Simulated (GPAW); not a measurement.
# BaF2 (Frankdicksonite): what the settings do to the optical spectrum, part 2 of 2

How far do the settings move the optical read-outs of BaF2 (Frankdicksonite)?

GPAW 26.7.0; DFT, PBE, plane-wave PAW (GPAW data sets), scalar-relativistic, RPA, optical limit.

So far. Step 5 (Scissors of 3 eV): ε∞ goes from 2.25 to 2.03 and the main peak goes from 9.80 to 12.8 eV, at about the same cost with the bands' step included (this step alone took 13 s, against 13 s). Step 6 (ALDA kernel): ε∞ goes from 2.25 to 2.31 and the main peak goes from 9.80 to 9.62 eV, at about the same cost with the bands' step included (this step alone took 16 s, against 13 s).

**7. ALDA kernel with scissors of 0.5 eV (continued)**

Level of this step: DFT, PBE, plane-wave PAW (GPAW data sets), scalar-relativistic, linear-response TDDFT with the ALDA kernel, optical limit (GPAW).

The Im ε has structure finer than the step of the table below, so its rows give means over 0.5 eV, whole bins alone (the curve runs from 0 to 14.0 eV). Peaks (eV: height): base run 9.82: 3.82, 11.87: 2.48; ALDA kernel with scissors of 0.5 eV 10.10: 4.12, 12.34: 2.50.

The runs together. Table of Im ε by photon energy; means over each step:

```
photon energy (eV)  base run  ALDA kernel with scissors of 0.5 eV
               0.5   0.00100                               9.3e-4
               1.0   0.00204                              0.00188
               1.5   0.00313                              0.00289
               2.0   0.00432                              0.00398
               2.5   0.00567                              0.00518
               3.0   0.00722                              0.00656
               3.5   0.00908                              0.00818
               4.0    0.0114                               0.0101
               4.5    0.0144                               0.0126
               5.0    0.0184                               0.0158
               5.5    0.0244                               0.0202
               6.0    0.0345                               0.0268
               6.5    0.0602                               0.0382
               7.0     0.222                               0.0678
               7.5     0.452                                0.258
               8.0     0.788                                0.538
               8.5      1.01                                0.930
               9.0      1.60                                 1.17
               9.5      3.13                                 1.83
              10.0      3.35                                 3.50
              10.5      3.03                                 3.29
              11.0      2.05                                 2.89
              11.5      1.63                                 1.91
              12.0      2.19                                 1.64
              12.5      1.34                                 2.20
              13.0     0.599                                 1.29
              13.5     0.376                                0.576
```

ε∞ goes from 2.25 to 2.26 and the main peak goes from 9.80 to 10.1 eV, at about the same cost with the bands' step included (this step alone took 16 s, against 13 s). Kernel and scissors change together here, so their effects are mixed.

**8. ALDA kernel with scissors of 1 eV**

The input, df.py:

```python
from gpaw.response.df import DielectricFunction

df = DielectricFunction('full.gpw', frequencies={'type': 'nonlinear', 'domega0': 0.03, 'omega2': 8},
                        ecut=70,
                        eta=0.12,
                        nbands=46,
                        eshift=1,
                        txt='df.txt')
for direction in ['x']:
    df.get_dielectric_function(xc='ALDA', direction=direction, filename=f'df_{direction}.csv')
```

Launch:

```console
$ OMP_NUM_THREADS=1 python df.py
```

Numbers of over 12 decimals in the logs are rounded to 6 here.

Log:

```text
Using integrator: PointIntegrator
NonLinearFrequencyDescriptor(from 0.000 to 62.602 eV, 493 points)
Nonperiodic BCs:  [False False False]
Using integrator: PointIntegrator
NonLinearFrequencyDescriptor(from 0.000 to 62.602 eV, 493 points)
Nonperiodic BCs:  [False False False]

Calculating chi0 body with:
    Ground state adapter containing:
    Number of spins: 1
    Number of kpoints: 729
    Number of irreducible kpoints: 35
    Number of completely occupied states: 12
    Number of partially occupied states: 12

    Linear response parametrization:
    q_c: [0.0, 0.0, 0.0]
[...]
Calculating chi0 optical extensions with:
    Ground state adapter containing:
    Number of spins: 1
    Number of kpoints: 729
    Number of irreducible kpoints: 35
    Number of completely occupied states: 12
    Number of partially occupied states: 12

    Linear response parametrization:
    Number of frequency points: 493
    Planewave cutoff: 70.0
    Number of bands: 46
    Number of planewaves: 65
    Broadening (eta): 0.12
Integrating chi0 head and wings.

Symmetries of q_c:
    Direct symmetries (Uq -> q): 48
    Indirect symmetries (TUq -> q): 0
In total 48 allowed symmetries.

35 groups of equivalent kpoints. 95.198903% reduction.

Integral kind: spectral function wings
```

The job ended after 16 s (1 thread of Arm Neoverse V1, shared host; peak memory 0.96 GiB).

Read-outs, printed or worked out from the files:

| Quantity | Value |
| --- | --- |
| electronic dielectric constant ε∞, mean over x, y and z (by symmetry where fewer were run) | 2.218 |
| main peak of Im epsilon, first axis | 10.61 eV |

The Im ε has structure finer than the step of the table below, so its rows give means over 0.5 eV, whole bins alone (the curve runs from 0 to 14.0 eV). Peaks (eV: height): base run 9.82: 3.82, 11.87: 2.48; ALDA kernel with scissors of 1 eV 10.59: 4.10, 12.83: 2.49.

The runs together. Im ε against photon energy; means over each step:

```
photon energy (eV)  base run  ALDA kernel with scissors of 1 eV
               0.5   0.00100                             8.1e-4
               1.0   0.00204                            0.00165
               1.5   0.00313                            0.00252
               2.0   0.00432                            0.00346
               2.5   0.00567                            0.00449
               3.0   0.00722                            0.00564
               3.5   0.00908                            0.00698
               4.0    0.0114                            0.00856
               4.5    0.0144                             0.0105
               5.0    0.0184                             0.0129
               5.5    0.0244                             0.0161
               6.0    0.0345                             0.0205
               6.5    0.0602                             0.0271
               7.0     0.222                             0.0384
               7.5     0.452                             0.0681
               8.0     0.788                              0.257
               8.5      1.01                              0.539
               9.0      1.60                              0.930
               9.5      3.13                               1.16
              10.0      3.35                               1.83
              10.5      3.03                               3.50
              11.0      2.05                               3.29
              11.5      1.63                               2.89
              12.0      2.19                               1.92
              12.5      1.34                               1.64
              13.0     0.599                               2.20
              13.5     0.376                               1.29
```

ε∞ goes from 2.25 to 2.22 and the main peak goes from 9.80 to 10.6 eV, at about the same cost with the bands' step included (this step alone took 16 s, against 13 s). Kernel and scissors change together here, so their effects are mixed.

**9. Runs side by side**

Times include the step that made the bands; memory is that of the last step alone.

Times are for 1 thread of Arm Neoverse V1, shared host. The runs compared:

| no. | run | electronic dielectric constant ε∞, mean over x, y and z (by symmetry where fewer were run) | main peak of Im epsilon, first axis (eV) | time | memory (GiB) |
| --- | --- | --- | --- | --- | --- |
| 1 | dielectric function, RPA | 2.251 | 9.796 | 1.7 min | 0.32 |
| 2 | scissors of 2 eV | 2.094 | 11.75 | 1.7 min | 0.32 |
| 3 | scissors of 3 eV | 2.031 | 12.80 | 1.7 min | 0.32 |
| 4 | ALDA kernel | 2.308 | 9.625 | 1.8 min | 0.96 |
| 5 | ALDA kernel with scissors of 0.5 eV | 2.261 | 10.12 | 1.8 min | 0.96 |
| 6 | ALDA kernel with scissors of 1 eV | 2.218 | 10.61 | 1.8 min | 0.96 |

**10. Results**

```json
{
  "electronic dielectric constant ε∞, mean over x, y and z (by symmetry where fewer were run) (RPA)": "2.25",
  "main peak of Im epsilon, first axis": "9.80 eV"
}
```

In words: ε∞ moves most in “scissors of 3 eV” (-10 %), “scissors of 2 eV” (-7 %) and “ALDA kernel” (+3 %). It changes by under 1 % in “ALDA kernel with scissors of 0.5 eV”. On the mesh the gap is 6.78 eV and the least direct gap 6.87 eV, so on this mesh the band edges lie at different points. Across the runs of step 9 the electronic dielectric constant ε∞, mean over x, y and z (by symmetry where fewer were run) runs from 2.03 (scissors of 3 eV) to 2.31 (ALDA kernel). In the base spectrum excitons and phonon-assisted transitions are missing; PBE gaps are as a rule too small, which pulls the onset down and ε∞ up. Spin-orbit coupling is left out although heavy atoms are present. The sum runs over mesh points, so small or evenly spaced maxima can still be ripples of the mesh. In this version of GPAW the matrix elements of the optical limit are incomplete, which can lower ε − 1 by up to a tenth where first-row anions or d states rule, and shift it by more in d metals.

[Machine, clock and banner lines and Python warnings are left out of the logs.]

[Logs are printed without paths, hosts, clocks, repeated set-up lines and the standing remarks that a program may print on its own settings, such as how far it seeks lower states.]

[Hosts, paths, dates, database ids (printed as entryN), source tags and the programs' standing remarks are cut or masked in the printed files.]
